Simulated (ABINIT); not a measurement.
# Diamond (Fd-3m, 2 atoms a cell): G0W0 with ABINIT, start to end, part 3 of 3

Aim: the G0W0 gap of Diamond (Fd-3m, 2 atoms a cell) on PBE, step by step.

ABINIT 10.8.3; PBE and many-body steps on it, plane waves. Known limits of the many-body steps: not at the basis limit; coarse k mesh.

So far. Step 4 (Empty states on the mesh, 6×6×6 mesh, 64 bands): On this mesh the gap is 4.207 eV. Step 5 (Screening, 6×6×6 mesh, 56 bands, screening to 217.7 eV): Local fields lower ε∞ by 7 %. On a Γ-centred mesh this coarse the value itself is usually too large, while a short band sum pulls it down.

### Step 6. Self-energy, 6×6×6 mesh, 56 bands, screening to 217.7 eV

The self-energy is evaluated for the states that the input lists, and the levels follow from it, in one-shot runs by the linearised quasiparticle equation.

This step: G0W0 on PBE, plane waves, norm-conserving pseudopotentials.

The input, run.abi:

```
acell 3*1.0 Angstrom
rprim 
  -0.000000000000 1.783370000000 1.783370000000
  1.783370000000 -0.000000000000 1.783370000000
  1.783370000000 1.783370000000 0.000000000000
ntypat 1
znucl 6
natom 2
typat 1 1
xred 
  -0.000000000000 0.000000000000 0.000000000000
  0.250000000000 0.250000000000 0.250000000000
pp_dirpath "pseudos"
pseudos "C.upf"
ecut 37
ngkpt 6 6 6
nshiftk 1
shiftk 0 0 0
kptopt 1
chksymbreak 0
istwfk *1
occopt 1
irdwfk 1
optdriver 4
nband 56
gwcalctyp 0
ecutsigx 37
symsigma 1
nkptgw 2
kptgw 
  0.0000000000 0.0000000000 0.0000000000
  0.3333333333 0.3333333333 0.0000000000
bdgw 
  2 7
  3 6
ecuteps 8
irdscr 1
ppmodel 1
indata_prefix "in"
outdata_prefix "out"
tmpdata_prefix "tmp"
```

Run with:

```sh
$ OMP_NUM_THREADS=1 mpirun -n 8 abinit run.abi > log
```

Numbers of over 12 decimals in the logs are rounded to 6 here.

The program printed:

```text
.Version 10.8.3 of ABINIT. v10.8.2 released Aug 2026.

 Symmetries : space group Fd -3 m (#227); Bravais cF (face-center cubic)
[... echo of the input left out ...]
== DATASET  1 ==================================================================
-   mpi_nproc: 8, omp_nthreads: 1 (-1 if OMP is not activated)

--- !DatasetInfo
iteration_state: {dtset: 1, }
dimensions: {natom: 2, nkpt: 16, mband: 56, nsppol: 1, nspinor: 1, nspden: 1, mpw: 869, }
cutoff_energies: {ecut:  37.0, pawecutdg:  -1.0, }
electrons: {nelect:   8.00000000E+00, charge:   0.00000000E+00, occopt:   1.00000000E+00, tsmear:   1.00000000E-02, }

 SIGMA: Calculation of the GW corrections

 Based on a program developped by R.W. Godby, V. Olevano, G. Onida, and L. Reining.
 Incorporated in ABINIT by V. Olevano, G.-M. Rignanese, and M. Torrent.
.Using double precision arithmetic ; gwpc =  8

[... cell and pseudopotentials left out ...]
--------------------------------------------------------------------------------

 ==== K-mesh for the wavefunctions ====
 Number of points in the irreducible wedge :    16
[... list of points left out ...]
 Together with 48 symmetry operations and time-reversal symmetry
 yields   216 points in the full Brillouin Zone.

 ==== Q-mesh for screening function ====
 Number of points in the irreducible wedge :    16
[... list of points left out ...]
 Together with 48 symmetry operations and time-reversal symmetry
 yields   216 points in the full Brillouin Zone.

 vcoul_init : cutoff-mode = AUXILIARY_FUNCTION
 q-points for optical limit:   1
     1)      0.000010    0.000020    0.000030
 setmesh: FFT mesh size selected  =    32x   32x   32
          total number of points  =        32768

 Number of electrons calculated from density =    8.0000; Expected =    8.0000
 average of density, n =  0.104505
 r_s =    1.3170
 omega_plasma =   31.1835 [eV]

 === KS Band Gaps ===
  >>>> For spin  1
   Minimum direct gap =   5.6255 [eV], located at k-point      :   0.0000  0.0000  0.0000
   Fundamental gap    =   4.2072 [eV], Top of valence bands at :   0.0000  0.0000  0.0000
                                       Bottom of conduction at :   0.3333  0.3333  0.0000
 SIGMA fundamental parameters:
 PLASMON POLE MODEL  1
 number of plane-waves for SigmaX                  869
 number of plane-waves for SigmaC and W             65
 number of plane-waves for wavefunctions           869
 number of bands                                    56
 number of independent spin polarizations            1
 number of spinorial components                      1
 number of k-points in IBZ                          16
 number of q-points in IBZ                          16
 number of symmetry operations                      48
 number of k-points in BZ                          216
 number of q-points in BZ                          216
 number of frequencies for dSigma/dE                 9
 frequency step for dSigma/dE [eV]                0.25
 number of omega for Sigma on real axis              0
 max omega for Sigma on real axis  [eV]           0.00
 zcut for avoiding poles [eV]                     0.10

 EPSILON^-1 parameters (SCR file):
 dimension of the eps^-1 matrix on file             65
 dimension of the eps^-1 matrix used                65
 number of plane-waves for wavefunctions           869
 number of bands                                    56
 number of q-points in IBZ                          16
 number of frequencies                               2
 number of real frequencies                          1
 number of imag frequencies                          1

 matrix elements of self-energy operator (all in [eV])

 Perturbative Calculation

--- !SelfEnergy_ee
iteration_state: {dtset: 1, }
kpoint     : [   0.000,    0.000,    0.000, ]
spin       : 1
KS_gap     :    5.626
QP_gap     :    7.357
Delta_QP_KS:    1.731
data: !SigmaeeData |
     Band     E0 <VxcDFT>   SigX SigC(E0)      Z dSigC/dE  Sig(E)    E-E0       E
        2  10.293 -16.964 -19.357   1.682   0.831  -0.203 -17.555  -0.591   9.701
        3  10.293 -16.964 -19.357   1.682   0.831  -0.203 -17.555  -0.591   9.701
        4  10.293 -16.964 -19.357   1.682   0.831  -0.203 -17.555  -0.591   9.701
        5  15.918 -15.643  -9.471  -4.802   0.832  -0.201 -14.503   1.140  17.058
        6  15.918 -15.643  -9.471  -4.802   0.832  -0.201 -14.503   1.140  17.058
        7  15.918 -15.643  -9.471  -4.802   0.832  -0.201 -14.503   1.140  17.058

--- !SelfEnergy_ee
iteration_state: {dtset: 1, }
kpoint     : [   0.333,    0.333,    0.000, ]
spin       : 1
KS_gap     :    9.531
QP_gap     :   11.171
Delta_QP_KS:    1.640
data: !SigmaeeData |
     Band     E0 <VxcDFT>   SigX SigC(E0)      Z dSigC/dE  Sig(E)    E-E0       E
        3   4.969 -16.011 -20.351   3.168   0.818  -0.223 -16.969  -0.957   4.011
        4   4.969 -16.011 -20.351   3.168   0.818  -0.223 -16.969  -0.957   4.011
        5  14.500 -14.283  -8.788  -4.684   0.841  -0.190 -13.601   0.682  15.182
        6  18.110 -13.231  -7.036  -5.420   0.841  -0.189 -12.579   0.652  18.762

== END DATASET(S) ==============================================================
================================================================================

 -outvars: echo values of variables after computation  --------
           etotal      0.0000000000E+00
            nband          56
             nkpt          16
          spgroup         227
 [... the other variables as echoed above ...]

 Calculation completed.
```

Elapsed: 3.3 s, on 8 MPI ranks of Arm Neoverse N1, shared host; peak memory 0.81 GiB.

This step gave:

```yaml
g0w0_gap_on_the_points_computed: 5.481 eV
starting_gap_on_the_mesh: 4.207 eV
k_of_the_valence_top: 0, 0, 0
k_of_the_conduction_bottom: 0.3333, 0.3333, 0
z_at_the_valence_top: 0.831
z_at_the_conduction_bottom: 0.841
least_direct_g0w0_gap_on_the_computed_points: 7.357 eV
```

The gap on the mesh goes from 4.21 eV to 5.48 eV, a correction of +1.27 eV. The start differs from the 4.23 eV found before because the two sample other k points.

Limits: finite bands, cutoff and mesh; coarse k mesh. v1 is the top filled band, c1 the lowest empty one. Levels before and after the correction, in eV, zero at the valence-band top of each column:

```
           conduction bottom  valence top
Kohn-Sham               4.21         0.00
     G0W0               5.48         0.00
```

```
                           level  energy (eV)
Kohn-Sham                Γ v3-v1        0.000
Kohn-Sham                Γ c1-c3        5.626
Kohn-Sham  (0.333 0.333 0) v2-v1       -5.324
Kohn-Sham     (0.333 0.333 0) c1        4.207
Kohn-Sham     (0.333 0.333 0) c2        7.817
     G0W0                Γ v3-v1        0.000
     G0W0                Γ c1-c3        7.357
     G0W0  (0.333 0.333 0) v2-v1       -5.690
     G0W0     (0.333 0.333 0) c1        5.481
     G0W0     (0.333 0.333 0) c2        9.061
```

### Step 7. Where the time went

Times are wall times on 8 MPI ranks of Arm Neoverse N1, shared host, good to a factor of about two.

```
                          step   time  share  memory (GiB)
                  ground state  3.8 s   15 %          0.46
bands along the symmetry lines  3.1 s   13 %          0.42
      empty states on the mesh  4.8 s   19 %          0.59
                     screening   10 s   40 %           0.7
                   self-energy  3.3 s   13 %          0.81
```

### Step 8. Summary of results

| Item | Value |
| --- | --- |
| PBE gap | 4.19 eV, indirect |
| G0W0 gap on the mesh | 5.48 eV |
| GW settings | 6×6×6 mesh, 56 bands, screening to 217.7 eV, Godby-Needs plasmon pole |
| known limits | not at the basis limit; coarse k mesh |

**Reading.** G0W0 moves the gap on the mesh from 4.21 eV to 5.48 eV (+1.27 eV), with Z of 0.83 and 0.84 at the edges. Local fields lower the RPA ε∞ on this mesh from 6.19 to 5.76; a Γ-centred mesh this coarse tends to raise both, most where the direct gap is narrow, while a short band sum lowers them. Only 2 of the mesh's irreducible points were corrected, so a valley elsewhere could overtake. The dearest step here is «screening». Against experiment, by G0W0@PBE: the gap of 5.46 eV lies −0.01 eV from the measured 5.47 eV (kind not stated, quoted 2024); the gap of 5.46 eV lies −0.04 eV from the measured 5.5 eV (kind not stated, quoted 2019). The calculation has static nuclei and no excitons; a measured gap holds zero-point and thermal motion, which mostly lowers it. Bands and cutoff are finite, so the gap is not at the basis limit. The miss can reach some tenths of an eV and take either sign; the mesh is an error of its own. In the G0W0 run levels were corrected at 2 k points alone, so a gap called «on the mesh» is the least over those, and an edge elsewhere would be missed. The 6×6×6 mesh is coarse for this cell, which bears on the long-range parts of exchange and screening.

[Paths, hosts, dates, memory and timing lines, banners, echoed tables and standing remarks are left out of the program output.]

[Logs are printed without paths, hosts, clocks, repeated set-up lines and the standing remarks that a program may print on its own settings, such as how far it seeks lower states.]

[Runs of the session that timed out or met a known fault of the program may be left out.]

[Hosts, paths, dates, database ids (printed as entryN), source tags and the programs' standing remarks are cut or masked in the printed files.]

[G0W0 gaps are taken among the corrected bands and points alone; a level outside them can change the order at an edge.]

[Where the unnamed code stands beside ABINIT at settings called matched, ABINIT's density can come from a denser mesh and the files from another edition; pairs whose starting gaps differed by over 0.03 eV were left out, so agreement reads better than it is.]
